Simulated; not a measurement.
# Dielectric function and optical constants of CsPbBr3, part 2 of 2

Wanted: where CsPbBr3 starts to absorb, how strongly, and its refractive index.

DFT, PBE, plane-wave PAW, default files, scalar-relativistic, independent-particle optical response without local fields.

So far, electronic dielectric constant ε∞, mean over x, y and z (by symmetry where fewer were run): step 3 (spectrum) 5.13.

In doubt: the program warns that the response may not be converged on this k-mesh, which bears on dielectric and field responses.

## (4) Static response with local fields

Perturbation theory gives the static response with local fields and the functional's kernel, and it needs no empty bands.

This step: DFT, PBE, plane-wave PAW, default files, scalar-relativistic, static field response by perturbation theory with local fields.

Contents of input.yaml:

```yaml
crystal:
  lattice:
    - [5.87, 0.0, 0.0]
    - [0.0, 5.87, 0.0]
    - [0.0, 0.0, 5.87]
  atoms:
    - { symbol: Pb, position: [0.5, 0.5, 0.5] }
    - { symbol: Cs, position: [0.0, 0.0, 0.0] }
    - { symbol: Br, position: [0.5, 0.5, 0.0] }
    - { symbol: Br, position: [0.5, 0.0, 0.5] }
    - { symbol: Br, position: [0.0, 0.5, 0.5] }
kpoints:
  mp_grid: { grid: [4, 4, 4] }
scf:
  occupations: { method: fixed }
hamiltonian:
  xc: pbe
  pseudopotentials: { kind: paw }
dielectric: {}
```

Launch:

```console
$ dft run input.yaml --threads 4 --pin off --max-ram 8192MiB --backend cpu --events-out ev --progress --plain --runs-dir out
```

Numbers of over 12 decimals in the logs are rounded to 6 here.

What it wrote:

```text
[...]
Crystal: 5 atoms, lattice volume = 202.262 Å³
Basis set: ecut = 420 eV, 3911 PW (Γ), exchange–correlation on 80×80×80 points (8 copies of the dense FFT grid, shifted against one another)
Bands: 27, of which v1, the nominal top of the filled ones, is band 22 counted from 1 (21 counted from 0)
Symmetry: 48 space group operations
k-points: 18 of 64 (irreducible under 8 space group operations, time reversal used)
[...]
SCF iter   1: F=—  HF=-25933.184771 eV  |F-HF|=—  |Δ(HF+E_count)|=         —  Δρ=6.02e-4  dr2=1.05e-3  ethr=1.77e-3  ⟨swp⟩=5.2  Hψ=2052  notcnv=0  defer=41
[...]
SCF iter   7: F=-25933.184610 eV  HF=-25933.184610 eV  |F-HF|=1.42e-10  |Δ(HF+E_count)|=   9.08e-9  Δρ=1.63e-7  dr2=6.28e-11  ethr=1.00e-12  ⟨swp⟩=10.8  Hψ=2765  notcnv=0
SCF 1 converged in 7 iterations: F = -25933.184610 eV  dr2 = 6.28e-11
[...]
DFPT response loops at Γ: preconditioner auto → Resta (q_TF=auto, 2.116 Å⁻¹)  ε∞=6.3 (no band partly filled); β = 1.00, the filter's whole step (`scf.mixing.beta` (0.50) is not read by the response loops at its default; to damp them type it under 1.00, their step now; it binds the ground state too); Broyden in place of MSR1
── the response to a field inside a basis, on 8×8×8 k-points: an SCF that follows is theirs, and a resumed run solves both again ──
Bands: 23, of which v1, the nominal top of the filled ones, is band 22 counted from 1 (21 counted from 0)
k-points: 20
[...]
Eigensolver: Dense (20 Hₖ)
SCF iter   1: F=—  HF=-25933.205159 eV  |F-HF|=—  |Δ(HF+E_count)|=         —  Δρ=5.11e-4  dr2=5.40e-4  ethr=1.00e-1
[...]
SCF iter   5: F=-25933.205025 eV  HF=-25933.205025 eV  |F-HF|=1.87e-9  |Δ(HF+E_count)|=   5.99e-9  Δρ=2.01e-6  dr2=1.33e-8  ethr=4.46e-10
SCF 1 converged in 5 iterations: F = -25933.205025 eV  dr2 = 1.33e-8
[...]
WARN: field response: inside a basis, on 8×8×8 points, no mesh in reach settles it: take ε∞, Z* and everything formed from them with what they may err, as stated (eps_inf_uncertainty, zstar_uncertainty_e), and compare with field_mesh: kpoints on a denser kpoints.mp_grid
SCF converged after 7 iterations
Free energy (F): -25933.184610 eV
[...]
Internal energy: -25933.184610 eV  (E = F + TS)
E sigma→0 (E₀):  -25933.184610 eV
Fermi energy:    3.846986 eV
[...]
--- Band table (eV; the first three rows and the last of 18) ---
  k-point 0: bands = [... 18 lower, 1.6562, 1.7758, 1.7758, 1.7758, 6.8312, 7.9185, 7.9185, 8.6734, ... 1 higher]
  k-point 1: bands = [... 18 lower, 1.5899, 1.7160, 1.7160, 1.8054, 7.3999, 8.1353, 8.3165, 8.3627, ... 1 higher]
  k-point 2: bands = [... 18 lower, 1.5267, 1.6671, 1.6671, 2.3987, 6.4106, 8.2742, 8.8894, 8.9395, ... 1 higher]
  k-point 17: bands = [... 18 lower, 2.1449, 2.1449, 2.1449, 3.8470, 5.3693, 5.3693, 5.3693, 8.3238, ... 1 higher]
--- Dielectric response (ions clamped): 3 representative field directions + reference, inside a basis on a mesh of 512 k-points (Σ response iterations 15) ---
  ε∞ (high-frequency dielectric tensor):
        4.715580     0.000000     0.000000
        0.000000     4.715580     0.000000
        0.000000     0.000000     4.715580
  Born effective charges Z* (e; rows j = field, columns β = displacement):
    site 0:
         4.28642    0.00000    0.00000
        -0.00000    4.28642   -0.00000
         0.00000    0.00000    4.28642
    site 1:
         1.33356   -0.00000   -0.00000
        -0.00000    1.33356   -0.00000
        -0.00000    0.00000    1.33356
    site 2:
        -0.73522   -0.00000    0.00000
         0.00000   -0.73522   -0.00000
        -0.00000    0.00000   -4.14954
    site 3:
        -0.73522   -0.00000    0.00000
         0.00000   -4.14954   -0.00000
         0.00000    0.00000   -0.73522
    site 4:
        -4.14954    0.00000    0.00000
         0.00000   -0.73522    0.00000
        -0.00000    0.00000   -0.73522
  Z* charge neutrality: 1.084e-2 e pre-enforcement
  solved inside a basis spanned on kpoints, on 8×8×8 k-points transformed towards the longest dipole, which do not settle them: ε∞ is read to err by 4.9e-2, Z* by 1.5e-1 e (field_mesh: kpoints solves on kpoints); Z* is corrected for what the basis lacks
```

Run time: 24 s. Hardware: 4 threads of Arm Neoverse V2, shared host; peak memory 0.85 GiB; 87 s of CPU time.

Numbers from this step:

```
electronic dielectric constant ε∞, mean over x, y and z (by symmetry where fewer were run) : 4.716
```

ε∞ with local fields:

```
4.72 0.00 0.00
0.00 4.72 0.00
0.00 0.00 4.72
```

Diagonal elements. Born, by row:

```csv
atom,Z*xx (e),Z*yy (e),Z*zz (e)
Pb1,4.286,4.286,4.286
Cs2,1.334,1.334,1.334
Br3,-0.735,-0.735,-4.15
Br4,-0.735,-4.15,-0.735
Br5,-4.15,-0.735,-0.735
```

Mean Born charges are Pb +4.29, Cs +1.33 and Br -1.87, against formal valences of +2, +1 and -1. That of Pb exceeds its valence by 114 %, the mark of charge moving along hybridised bonds as the atoms shift.

## (5) Summary of results

| Item | Value |
| --- | --- |
| gap on the path | 1.52 eV |
| least direct gap on the path | 1.52 eV |
| electronic dielectric constant ε∞, mean over x, y and z (by symmetry where fewer were run) (independent particles) | 5.13 |
| absorption onset, first axis (α over 10⁴ cm⁻¹, or the direct gap if that lies higher) | 1.57 eV |
| main peak of Im epsilon, first axis | 3.94 eV |
| photocurrent from vertical transitions in a film 500 nm thick on a perfect mirror (two passes), AM1.5G, no front reflection, all carriers collected | 26.3 mA/cm² |
| electronic dielectric constant ε∞, mean over x, y and z (by symmetry where fewer were run) (static response with local fields) | 4.72 |

**Reading.** At this level (PBE, independent particles) CsPbBr3 has ε∞ = 5.13 (4.72 with local fields) and n = 2.31 at 1550 nm; absorption sets in near 1.6 eV, and Im ε peaks at 3.9 eV. The gap on the path is direct, 1.52 eV. The absorption coefficient passes 10⁴ cm⁻¹ at 1.57 eV, in the infrared, so it absorbs across the visible. Distinct maxima of Im ε, read by a parabola through the highest points, lie at 3.94 eV (5.5), 7.27 eV (4.4), 9.93 eV (3.5) and 14.25 eV (3.2). The f-sum over the summed bands holds 41.2 of the cell's 44 electrons outside the frozen cores. Up to 22 eV the strength has a mean oscillator energy of 7.4 eV, well above the main peak, so higher transitions carry much of it. A polished face would reflect 21 % of daylight and look grey (CIE x = 0.299, y = 0.315 under D65). With local fields and the functional's kernel the static response is 4.72 against 5.13 for independent particles (-8 %). In the base spectrum excitons and phonon-assisted transitions are missing, and so are local fields; PBE gaps are as a rule too small, which pulls the onset down and ε∞ up, while the missing spin-orbit coupling works the other way with such heavy atoms. In the base run ε includes the program's bounded estimate of what the bands above those summed add. Spin-orbit coupling is left out although heavy atoms are present.

[Logs are printed without paths, hosts, clocks, repeated set-up lines and the standing remarks that a program may print on its own settings, such as how far it seeks lower states.]

[Hosts, paths, dates, database ids (printed as entryN), source tags and the programs' standing remarks are cut or masked in the printed files.]
